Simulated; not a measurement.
**Angle-resolved view of the (001) face of hcp Ru (7-atom slab)**

How far below the vacuum do the levels of the (001) face of hcp Ru (7-atom slab) lie, and where along the normal do they sit?

From the literature, measured:
- Core-level shift, Ru 3d5/2 first-layer atoms (RuS1) relative to bulk: -390 meV (high-resolution XPS; clean Ru(0001) single crystal; 300 K). “Photoemission Investigation of Oxygen Intercalated Epitaxial Graphene on Ru(0001)”, 2018, arxiv:1802.00075.
- Band energy, upward dispersing band B around Gamma relative to Fermi level: -6 eV (ARPES, 40 eV photons; clean single-crystal surface; 300 K; Rounded band position; surface has residual carbon contamination). “Electronic band structure of ultimately thin silicon oxide on Ru(0001)”, 2019, arxiv:1902.04514.
- Core-level shift, Ru 3d5/2 first-layer atom S1 relative to bulk, clean surface: -371 meV (high-resolution XPS; clean single-crystal surface). “O- and H- induced surface core level shifts on Ru(0001): Prevalence of the additivity rule”, 2008, arxiv:0810.2977.

Method: DFT, PBEsol, plane-wave PAW, scalar-relativistic; PAW set soft_1.

### 1. The starting structure

The cell holds 7 atoms: 7 Ru. Cell: a = 2.706 Å, b = 2.706 Å, c = 26.843 Å, α = 90.0°, β = 90.0°, γ = 60.0°. It derives from Ru. How the cell was made: stoichiometric; both faces alike; layers: 7. Regions: L1, 1 atom (1 Ru); L2, 1 atom (1 Ru); L3, 1 atom (1 Ru); mid, 1 atom (1 Ru); rest, 3 atoms (3 Ru). Vacuum lies along c.

### 2. Relaxing the atoms

Levels and vacuum steps follow bond lengths, so the atoms are relaxed first. 3 atoms are held to stand for the bulk.

input.yaml reads:

```yaml
crystal:
  lattice:
    - [2.706, 0.0, 0.0]
    - [1.353, 2.3434647426, 0.0]
    - [0.0, 0.0, 26.842676]
  atoms:
    - { symbol: Ru, position: [0.0, 0.0, 0.739221231] }
    - { symbol: Ru, position: [0.666666667, 0.666666667, 0.659480821] }
    - { symbol: Ru, position: [0.0, 0.0, 0.57974041] }
    - { symbol: Ru, position: [0.666666667, 0.666666667, 0.5] }
    - { symbol: Ru, position: [0.0, 0.0, 0.42025959] }
    - { symbol: Ru, position: [0.666666667, 0.666666667, 0.340519179] }
    - { symbol: Ru, position: [0.0, 0.0, 0.260778769] }
kpoints:
  mp_grid: { grid: [12, 12, 1] }
scf:
  occupations: { method: fermi_dirac, width: 0.05 }
  n_extra_bands: 8
hamiltonian:
  xc: pbesol
  pseudopotentials: { kind: paw, paw: { folder: soft_1 }, xc_functional: pbe }
output:
  forces: true
  write_potential: true
  volumetric_format: []
relax:
  f_tol: 0.03
  max_steps: 45
  constraints: [{ sites: [2, 3, 4] }]
```

Command:

```console
$ dft run input.yaml --threads 4 --pin off --max-ram 11264MiB --backend cpu --events-out ev --progress --plain --runs-dir out
```

Numbers of over 12 decimals in the logs are rounded to 6 here.

The log of the run:

```text
scf.n_extra_bands = 8 over 56 filled bands (N_el = 112.0): the run solves 64 bands
Engine: dft, x86_64-unknown-linux-gnu
Pseudopotentials: kind: paw
Pseudopotential: Ru, paw, valence charge 16, recommended cutoff 420 eV (normal), soft_1/Ru.paw
Functional definition: PBEsol
  exchange = pbesol_x
  correlation = pbesol_c
Crystal: 7 atoms, lattice volume = 170.221 Å³
Basis set: ecut = 420 eV, 3371 PW (Γ), exchange–correlation on 40×40×360 points (8 copies of the dense FFT grid, shifted against one another)
Bands: 64, of which v1, the nominal top of the filled ones, is band 56 counted from 1 (55 counted from 0)
Symmetry: 12 space group operations
Space group: P-6m2 (ITA 187), of the structure as read, at distance tolerance 5.5e-5 Å
k-points: 19 of 144 (time reversal used)
Non-local potential: Ru, projectors of the file, l = 0: 3, l = 1: 2, l = 2: 2, l = 3: 1
PAW form: soft (Blöchl's): semilocal exchange-correlation on the pseudo side does not see the compensation charge
PAW frozen core: Ru, regenerated for the run's functional, and the local potential with it (the file was generated under x = pbe(κ = 0.804, μ = 0.219515), c = pbe(β = 0.066725))
PAW one-centre angular grid: Ru, 590 points (default); XC on 64 Gauss nodes
Initial density: superposition of atomic densities (neutral atoms: chi_scale 0, normalization atom)
Initial wavefunctions: pseudopotential atomic-orbital guess
Functional: x = pbesol(κ = 0.804, μ = 0.123457), c = pbesol(β = 0.046)
SCF iter   1: F=—  HF=-40718.703003 eV  |F-HF|=—  |Δ(HF+E_count)|=         —  Δρ=9.57e-2  dr2=2.55e1  ethr=3.10e-3  ⟨swp⟩=7.9  Hψ=4842  notcnv=0
preconditioner: auto → LDOS  [metal: Δε(μ)=0.023 eV  Ē_g=4.717 eV  σ=0.050 eV  W_gap=0.11  n_scr=20 (ndim 8)  ℏωp=21.3 eV  f_vac=0.395  D(μ)=6.31/eV (n_scr^D=22)  β→1.0]
SCF iter   2: F=—  HF=-40719.482316 eV  |F-HF|=—  |Δ(HF+E_count)|=   7.79e-1  Δρ=1.02e-1  dr2=2.31e1  ethr=3.10e-3  ⟨swp⟩=3.8  Hψ=3382  notcnv=0  defer=6
SCF iter   3: F=—  HF=-40713.361100 eV  |F-HF|=—  |Δ(HF+E_count)|=    6.12e0  Δρ=6.80e-3  dr2=9.51e-2  ethr=3.10e-3  ⟨swp⟩=2.9  Hψ=2994  notcnv=0  defer=3
SCF iter   4: F=—  HF=-40713.350843 eV  |F-HF|=—  |Δ(HF+E_count)|=   1.03e-2  Δρ=2.99e-3  dr2=3.82e-2  ethr=8.49e-5  ⟨swp⟩=3.4  Hψ=3066  notcnv=0  defer=3
SCF iter   5: F=—  HF=-40713.343638 eV  |F-HF|=—  |Δ(HF+E_count)|=   7.20e-3  Δρ=9.51e-4  dr2=2.04e-3  ethr=3.41e-5  ⟨swp⟩=2.3  Hψ=2072  notcnv=0  defer=3
SCF iter   6: F=—  HF=-40713.343724 eV  |F-HF|=—  |Δ(HF+E_count)|=   8.62e-5  Δρ=3.16e-4  dr2=3.41e-4  ethr=1.82e-6  ⟨swp⟩=2.6  Hψ=2026  notcnv=0  defer=3
SCF iter   7: F=—  HF=-40713.343794 eV  |F-HF|=—  |Δ(HF+E_count)|=   7.01e-5  Δρ=8.23e-5  dr2=3.28e-5  ethr=3.04e-7  ⟨swp⟩=2.1  Hψ=1756  notcnv=0  defer=3
SCF iter   8: F=-40713.343799 eV  HF=-40713.343798 eV  |F-HF|=8.06e-7  |Δ(HF+E_count)|=   3.95e-6  Δρ=3.35e-5  dr2=2.17e-6  ethr=2.01e-8  ⟨swp⟩=13.8  Hψ=11929  notcnv=0
SCF 1 converged in 8 iterations: F = -40713.343799 eV  dr2 = 2.17e-6
  Residual-converged pass: ⟨swp⟩=1.0  Hψ=1292  notcnv=0  max |occ|·‖R‖ = 7.1e-9 eV (tolerance 1.0e-8 eV)  dr2=2.17e-6  dr2_onsite=3.09e-8  max |Δocc| = 2.7e-10
  greatest PAW one-centre occupation: 1.000 electrons in one spin orbital (limit 2), on the Ru atom at site 3 (counted from 0), in its partial waves of l = 0
relax step   1: F+E_penalty+E_count = -40713.34379904 eV  Δ(F+E_penalty+E_count) = +0.000e0 eV  max|allowed force component| = 1.051e0 eV/Å  Δτ_max = 0.0000 Å  (8 SCF iters, dr2 threshold 2.25e-5 eV, accepted)
Initial density: handed on by an earlier stage of this run
Initial wavefunctions: those handed on with the density
SCF iter   1: F=—  HF=-40713.557540 eV  |F-HF|=—  |Δ(HF+E_count)|=         —  Δρ=1.98e-2  dr2=4.34e0  ethr=3.10e-3  ⟨swp⟩=6.2  Hψ=3353  notcnv=0  defer=1
preconditioner: auto → LDOS  [metal: Δε(μ)=0.014 eV  Ē_g=4.389 eV  σ=0.050 eV  W_gap=0.07  n_scr=20 (ndim 8)  ℏωp=21.3 eV  f_vac=0.410  D(μ)=6.67/eV (n_scr^D=22)  β→1.0]
SCF iter   2: F=—  HF=-40713.471265 eV  |F-HF|=—  |Δ(HF+E_count)|=   8.63e-2  Δρ=7.70e-3  dr2=1.51e-1  ethr=3.10e-3  ⟨swp⟩=2.0  Hψ=1539  notcnv=0  defer=5
SCF iter   3: F=—  HF=-40713.459992 eV  |F-HF|=—  |Δ(HF+E_count)|=   1.13e-2  Δρ=6.43e-3  dr2=1.31e-1  ethr=1.35e-4  ⟨swp⟩=3.5  Hψ=3064  notcnv=0  defer=5
SCF iter   4: F=—  HF=-40713.427081 eV  |F-HF|=—  |Δ(HF+E_count)|=   3.29e-2  Δρ=7.58e-4  dr2=1.99e-3  ethr=1.17e-4  ⟨swp⟩=2.1  Hψ=2044  notcnv=0  defer=5
SCF iter   5: F=—  HF=-40713.427071 eV  |F-HF|=—  |Δ(HF+E_count)|=   1.00e-5  Δρ=2.84e-4  dr2=2.51e-4  ethr=1.78e-6  ⟨swp⟩=2.9  Hψ=2390  notcnv=0  defer=5
SCF iter   6: F=-40713.427103 eV  HF=-40713.427111 eV  |F-HF|=8.48e-6  |Δ(HF+E_count)|=   4.05e-5  Δρ=9.75e-5  dr2=2.84e-5  ethr=6.16e-8  ⟨swp⟩=13.0  Hψ=13192  notcnv=0
SCF 2 converged in 6 iterations: F = -40713.427103 eV  dr2 = 2.84e-5
  greatest PAW one-centre occupation: 1.000 electrons in one spin orbital (limit 2), on the Ru atom at site 5 (counted from 0), in its partial waves of l = 0
relax step   2: F+E_penalty+E_count = -40713.42710285 eV  Δ(F+E_penalty+E_count) = -8.330e-2 eV  max|allowed force component| = 6.914e-1 eV/Å  Δτ_max = 0.1909 Å  (6 SCF iters, dr2 threshold 6.90e-5 eV, accepted)
iter 1 solved again at ethr=3.24e-4 eV; its pass at ethr=3.10e-3 eV (dr2=3.62e-1 eV) is discarded
SCF iter   1: F=—  HF=-40713.479066 eV  |F-HF|=—  |Δ(HF+E_count)|=         —  Δρ=6.19e-3  dr2=4.05e-1  ethr=3.24e-4  ⟨swp⟩=1.7  Hψ=3919  notcnv=0  defer=5
eigensolver tolerance schedule calibrated: the retry pair's looser diagonalisation under-reported the residual by θ = 0.11 (0.11/decade); ethr = c·dr2/N_el runs at the constant in force after the calibration composes with the one it found (an armed cap, an earlier calibration), c = 8.5e-2
preconditioner: auto → LDOS  [metal: Δε(μ)=0.015 eV  Ē_g=4.324 eV  σ=0.050 eV  W_gap=0.07  n_scr=20 (ndim 8)  ℏωp=21.3 eV  f_vac=0.406  D(μ)=6.46/eV (n_scr^D=22)  β→1.0]
SCF iter   2: F=—  HF=-40713.469064 eV  |F-HF|=—  |Δ(HF+E_count)|=   1.00e-2  Δρ=2.43e-3  dr2=1.41e-2  ethr=3.09e-4  ⟨swp⟩=2.2  Hψ=1744  notcnv=0  defer=5
SCF iter   3: F=—  HF=-40713.468962 eV  |F-HF|=—  |Δ(HF+E_count)|=   1.02e-4  Δρ=2.08e-3  dr2=1.52e-2  ethr=1.08e-5  ⟨swp⟩=3.0  Hψ=2813  notcnv=0  defer=5
SCF iter   4: F=—  HF=-40713.465273 eV  |F-HF|=—  |Δ(HF+E_count)|=   3.69e-3  Δρ=3.35e-4  dr2=4.03e-4  ethr=1.08e-5  ⟨swp⟩=2.2  Hψ=2041  notcnv=0  defer=5
SCF iter   5: F=-40713.465193 eV  HF=-40713.465213 eV  |F-HF|=2.06e-5  |Δ(HF+E_count)|=   5.98e-5  Δρ=6.33e-5  dr2=2.87e-5  ethr=2.27e-8  ⟨swp⟩=12.6  Hψ=13768  notcnv=0
SCF 3 converged in 5 iterations: F = -40713.465193 eV  dr2 = 2.87e-5
relax step   3: F+E_penalty+E_count = -40713.46519290 eV  Δ(F+E_penalty+E_count) = -3.809e-2 eV  max|allowed force component| = 5.890e-2 eV/Å  Δτ_max = 0.0612 Å  (5 SCF iters, dr2 threshold 2.99e-5 eV, accepted)
SCF iter   1: F=—  HF=-40713.465575 eV  |F-HF|=—  |Δ(HF+E_count)|=         —  Δρ=4.07e-4  dr2=2.06e-3  ethr=1.71e-5  ⟨swp⟩=2.1  Hψ=2139  notcnv=0  defer=5
preconditioner: auto → LDOS  [metal: Δε(μ)=0.005 eV  Ē_g=4.319 eV  σ=0.050 eV  W_gap=0.02  n_scr=20 (ndim 8)  ℏωp=21.3 eV  f_vac=0.406  D(μ)=6.54/eV (n_scr^D=22)  β→1.0]
SCF iter   2: F=—  HF=-40713.465539 eV  |F-HF|=—  |Δ(HF+E_count)|=   3.56e-5  Δρ=1.57e-4  dr2=1.08e-4  ethr=1.84e-6  ⟨swp⟩=1.8  Hψ=1510  notcnv=0  defer=5
SCF iter   3: F=—  HF=-40713.465545 eV  |F-HF|=—  |Δ(HF+E_count)|=   5.71e-6  Δρ=1.66e-4  dr2=1.47e-4  ethr=9.65e-8  ⟨swp⟩=3.0  Hψ=2711  notcnv=0  defer=5
SCF iter   4: F=—  HF=-40713.465512 eV  |F-HF|=—  |Δ(HF+E_count)|=   3.25e-5  Δρ=2.10e-5  dr2=1.25e-6  ethr=9.65e-8  ⟨swp⟩=2.1  Hψ=1920  notcnv=0  defer=5
SCF iter   5: F=—  HF=-40713.465503 eV  |F-HF|=—  |Δ(HF+E_count)|=   9.47e-6  Δρ=7.00e-6  dr2=2.16e-7  ethr=1.12e-9  ⟨swp⟩=2.9  Hψ=2540  notcnv=0  defer=5
SCF iter   6: F=-40713.465503 eV  HF=-40713.465503 eV  |F-HF|=8.09e-9  |Δ(HF+E_count)|=   1.51e-8  Δρ=3.43e-6  dr2=1.97e-8  ethr=8.93e-11  ⟨swp⟩=11.9  Hψ=10156  notcnv=0
SCF 4 converged in 6 iterations: F = -40713.465503 eV  dr2 = 1.97e-8
relax step   4: F+E_penalty+E_count = -40713.46550299 eV  Δ(F+E_penalty+E_count) = -3.101e-4 eV  max|allowed force component| = 5.507e-4 eV/Å  Δτ_max = 0.0043 Å  (6 SCF iters, accepted)
NSCF: frozen V_eff on 19 k-points
the band table was solved once a step of the walk had ended and its energy, with any forces and stress, was formed, with the checks that follow a solve (5445 applications of the Hamiltonian). They found nothing against the state; the energy, forces and stress were not computed again (output.eigenvalues in the input reference)
WARN: The output density's exchange-correlation potential varies sharply where the density is thin. Do not read a vacuum level from v_tot or v_xc, or from such a field of the output density. On a cell that repeats whose density bears no net charge and no dipole along the vacuum's axis use v_es (v_loc + v_h of the components); under efield.dipole_correction with no amplitude use v_es + v_field, which holds any externa [...]
SCF converged after 6 iterations
Free energy (F): -40713.465503 eV
Harris-Foulkes:  -40713.465503 eV  (|F-HF|=8.09e-9)
Internal energy: -40713.411170 eV  (E = F + TS)
E sigma→0 (E₀):  -40713.438336 eV
Entropy (-TS):   -0.054333 eV (-7.762 meV/atom)
Fermi energy:    10.717242 eV
--- Per-component energies (eV) ---
  E_band       = -1798.257087
  E_kinetic    = 3217.063824
  E_local      = -173420.327420  (includes V_loc(G=0)·N_el)
  E_nonlocal   = 2903.536817
  E_hartree    = 84503.626449
  E_xc         = -1181.336229
  E_vxc        = -1498.500137  (∫ρ·V_xc dr)
  E_paw        = -24080.590983  (= ΣΔE_a)
  E_vpaw       = -2007.300936  (= ΣTr[D̂ρ^β])
  E_aug_tail   = 0.004253  (compensation charges beyond the density's cutoff)
  E_ewald      = 67342.839044
  E_core_change = 1.773077  (= ΣΔE_core)
  E_smearing   = -0.054333  (= −TS)
  E_closure    = -0.000000  (closes the sum)
  Σ components = -40713.465503   (vs F -40713.465503, Δ=0.00e0)
--- Forces (eV/Å), atoms counted from 1 ---
  atom   1  Ru    -0.00000000     0.00000000     0.00055068
  atom   2  Ru    -0.00000000     0.00000000    -0.00018179
  atom   3  Ru     0.00000000    -0.00000000    -0.09348141
  atom   4  Ru    -0.00000000     0.00000000     0.00000000
  atom   5  Ru     0.00000000    -0.00000000     0.09348141
  atom   6  Ru    -0.00000000     0.00000000     0.00018179
  atom   7  Ru    -0.00000000     0.00000000    -0.00055068
  max |Σ_I F_I| component: 7.40e-17 eV/Å
--- Band table (eV; the first three rows and the last of 19) ---
  k-point 0: bands = [... 52 lower, 8.7314, 9.0574, 9.5217, 9.5217, 10.0130, 10.0130, 10.2685, 10.7139, ... 4 higher]
  k-point 1: bands = [... 52 lower, 8.9137, 9.0745, 9.3645, 9.4489, 9.8570, 9.9258, 9.9616, 10.5458, ... 4 higher]
  k-point 2: bands = [... 52 lower, 9.0326, 9.0361, 9.4016, 9.4222, 9.5814, 9.5958, 10.0151, 10.0970, ... 4 higher]
  k-point 18: bands = [... 52 lower, 9.6406, 10.2311, 11.1790, 11.4203, 11.4234, 11.7867, 11.8399, 11.8919, ... 4 higher]
--- Relaxed structure (4 steps of the walk, 4 accepted, 0 SCFs on fresh bases) ---
  F+E_penalty+E_count = -40713.46550299 eV   max|allowed force component| = 5.507e-4 eV/Å
  atoms:
    - { symbol: Ru, position: [0, 0, 0.734545] }
    - { symbol: Ru, position: [0.666667, 0.666667, 0.658514] }
    - { symbol: Ru, position: [0.0, 0.0, 0.57974041] }
    - { symbol: Ru, position: [0.666667, 0.666667, 0.500000] }
    - { symbol: Ru, position: [0.0, 0.0, 0.42025959] }
    - { symbol: Ru, position: [0.666667, 0.666667, 0.341486] }
    - { symbol: Ru, position: [0, 0, 0.265455] }
```

The job ended after 49 s (4 threads of Intel Xeon at 2.50GHz (Skylake/Cascade Lake), shared host; peak memory 0.62 GiB; 2.2 min of CPU time).

The steps of the relaxation:

```tsv
step	energy less that of the first step (eV)	largest force component (eV/Å)
1	0.0000	1.0506
2	-0.0833	0.6914
3	-0.1214	0.0589
4	-0.1217	0.0006
```

Forces are held to the 12 operations that the run works with; a distortion that breaks them can't arise in this run.

The atoms that moved most (Å):

```tsv
atom	dx	dy	dz	length
Ru1	0.000	0.000	-0.126	0.126
Ru7	0.000	0.000	0.126	0.126
Ru2	0.000	0.000	-0.026	0.026
Ru6	0.000	0.000	0.026	0.026
```

This step gave:

| Item | Value |
| --- | --- |
| free energy | -40713.4655 eV |
| energy at zero smearing | -40713.4383 eV |
| smearing term TS | 0.05433 eV |
| Fermi energy | 10.72 eV |
| symmetry operations | 12 |
| work function, upper face | 5.175 eV |
| work function, lower face | 5.175 eV |

The relaxation ends 17 meV an atom lower, with a largest force component of 5.5e-4 eV/Å on the free atoms.

### 3. Layer-resolved bands, DOS and potential

The main run: bands along the zone's path, each state's share in the top and middle regions, the DOS and the planar potential.

input.yaml reads:

```yaml
crystal:
  lattice:
    - [2.706, 0.0, 0.0]
    - [1.353, 2.3434647426, 0.0]
    - [0.0, 0.0, 26.842676]
  atoms:
    - { symbol: Ru, position: [0.0, 0.0, 0.7345454206] }
    - { symbol: Ru, position: [0.6666666667, 0.6666666667, 0.6585135246] }
    - { symbol: Ru, position: [0.0, 0.0, 0.57974041] }
    - { symbol: Ru, position: [0.6666666667, 0.6666666667, 0.5] }
    - { symbol: Ru, position: [0.0, 0.0, 0.42025959] }
    - { symbol: Ru, position: [0.6666666667, 0.6666666667, 0.3414864754] }
    - { symbol: Ru, position: [0.0, 0.0, 0.2654545794] }
kpoints:
  mp_grid: { grid: [18, 18, 1] }
scf:
  occupations: { method: fermi_dirac, width: 0.05 }
  n_extra_bands: 8
hamiltonian:
  xc: pbesol
  pseudopotentials: { kind: paw, paw: { folder: soft_1 }, xc_functional: pbe }
output:
  forces: true
  write_potential: true
  volumetric_format: []
  dos:
    projected: true
    de: 0.05
    e_range: [-30, 12]
    method: { smearing: { sigma: 0.15, scheme: gaussian } }
  eigenstates:
    kpoints:
      - [-0.33333333, 0.33333333, 0.0]
      - [-0.36666667, 0.31666667, 0.0]
      - [-0.4, 0.3, 0.0]
      - [-0.43333333, 0.28333333, 0.0]
      - [-0.46666667, 0.26666667, 0.0]
      - [0.5, 0.25, 0.0]
      # [... 40 more points ...]
      - [-0.36666667, 0.26666667, 0.0]
      - [-0.35, 0.3, 0.0]
    e_range: [-8.0, 4.0]
    unfold:
      supercell_matrix: [[1, 0, 0], [0, 1, 0], [0, 0, 1]]
      layers:
        axis: 3
        edges: [0.116438, 0.380873, 0.384581, 0.615419, 0.619127, 0.883562]
```

The log of the run:

```text
[...]
Crystal: 7 atoms, lattice volume = 170.221 Å³
Basis set: ecut = 420 eV, 3371 PW (Γ), exchange–correlation on 40×40×360 points (8 copies of the dense FFT grid, shifted against one another)
Bands: 64, of which v1, the nominal top of the filled ones, is band 56 counted from 1 (55 counted from 0)
Symmetry: 12 space group operations
[...]
k-points: 37 of 324 (time reversal used)
[...]
SCF iter   1: F=—  HF=-40718.768837 eV  |F-HF|=—  |Δ(HF+E_count)|=         —  Δρ=9.51e-2  dr2=2.56e1  ethr=3.10e-3  ⟨swp⟩=7.9  Hψ=9704  notcnv=0
[...]
SCF iter  11: F=-40713.441903 eV  HF=-40713.441903 eV  |F-HF|=4.26e-9  |Δ(HF+E_count)|=   1.43e-8  Δρ=1.01e-6  dr2=5.36e-9  ethr=8.93e-11  ⟨swp⟩=13.2  Hψ=19963  notcnv=0
SCF 1 converged in 11 iterations: F = -40713.441903 eV  dr2 = 5.36e-9
[...]
NSCF: frozen V_eff on 48 k-points
[...]
SCF converged after 11 iterations
Free energy (F): -40713.441903 eV
[...]
Internal energy: -40713.379139 eV  (E = F + TS)
E sigma→0 (E₀):  -40713.410521 eV
Entropy (-TS):   -0.062765 eV (-8.966 meV/atom)
Fermi energy:    10.736671 eV
[...]
--- Forces (eV/Å), atoms counted from 1 ---
  atom   1  Ru    -0.00000000     0.00000000    -0.07000783
  atom   2  Ru    -0.00000000     0.00000000     0.08819389
  atom   3  Ru     0.00000000    -0.00000000    -0.14194349
  atom   4  Ru    -0.00000000     0.00000000     0.00000000
  atom   5  Ru     0.00000000    -0.00000000     0.14194349
  atom   6  Ru    -0.00000000     0.00000000    -0.08819389
  atom   7  Ru    -0.00000000     0.00000000     0.07000783
  max |Σ_I F_I| component: 7.40e-17 eV/Å
--- Band table (eV; the first three rows and the last of 37) ---
  k-point 0: bands = [... 52 lower, 8.7566, 9.0670, 9.5414, 9.5414, 10.0307, 10.0307, 10.2785, 10.7301, ... 4 higher]
  k-point 1: bands = [... 52 lower, 8.8389, 9.0930, 9.4785, 9.5015, 10.0026, 10.0031, 10.0517, 10.7033, ... 4 higher]
  k-point 2: bands = [... 52 lower, 9.0517, 9.0787, 9.2362, 9.4527, 9.7124, 9.8162, 9.9619, 10.3071, ... 4 higher]
  k-point 36: bands = [... 52 lower, 9.6658, 10.2488, 11.1964, 11.4296, 11.4325, 11.8120, 11.8628, 11.9195, ... 4 higher]
```

It took 56 s on 4 threads; peak memory 0.85 GiB.

The column dr2 measures how far the density is from self-consistency, as an energy; F and HF (Harris–Foulkes) agree once it is small.

Numbers from this step:

| Property | Result |
| --- | --- |
| free energy | -40713.4419 eV |
| energy at zero smearing | -40713.4105 eV |
| smearing term TS | 0.06276 eV |
| Fermi energy | 10.74 eV |
| zero of energy | Fermi level |
| share of occupied states in no projected shell | 0.0137 of the occupied states in the window |
| DOS at the Fermi level | 7.374 states/eV/cell |
| work function, upper face | 5.131 eV |
| work function, lower face | 5.131 eV |

A(k,E), total over k along the path and E. Zero: Fermi level.

Ten even steps from '0' (0.0 eV⁻¹) to '9' (14.3 eV⁻¹), each cell a mean:
```
124311321212121111352111110011
000132232233234233442222211000
111122333221211224522111232111
000001234344344334222221013100
442001234433333452242123423544
013312344432123455421332232210
135764345654445556635311113122
532344445778987775452111212445
654434345599999633432222111146
233323552358785332000111224432
001233213530003543111111112210
333223345200000144532000013233
554432541000000012323333332355
754454321000000001133222223467
344345432000000022221122222333
123565333310001223332111112321
111000212333233232234321245321
000000010123333201334555641000
000000001011221011000123200000
000000001100100110000000000000
000000000111001100000000000000
000000000010101000000000000000
```
Columns: k along the path (Å⁻¹) from 0 to 3.66; rows upwards: E (eV) from -7.7 to 0.458.

(Continued in part 2 of 2.)

[Logs are printed without paths, hosts, clocks, repeated set-up lines and the standing remarks that a program may print on its own settings, such as how far it seeks lower states.]

[Hosts, paths, dates, database ids (printed as entryN), source tags and the programs' standing remarks are cut or masked in the printed files.]

[Maps of the electrostatic potential energy from the program leave out the sawtooth potential of an applied field or a dipole correction, so their vacuum need not be flat; work functions include it.]
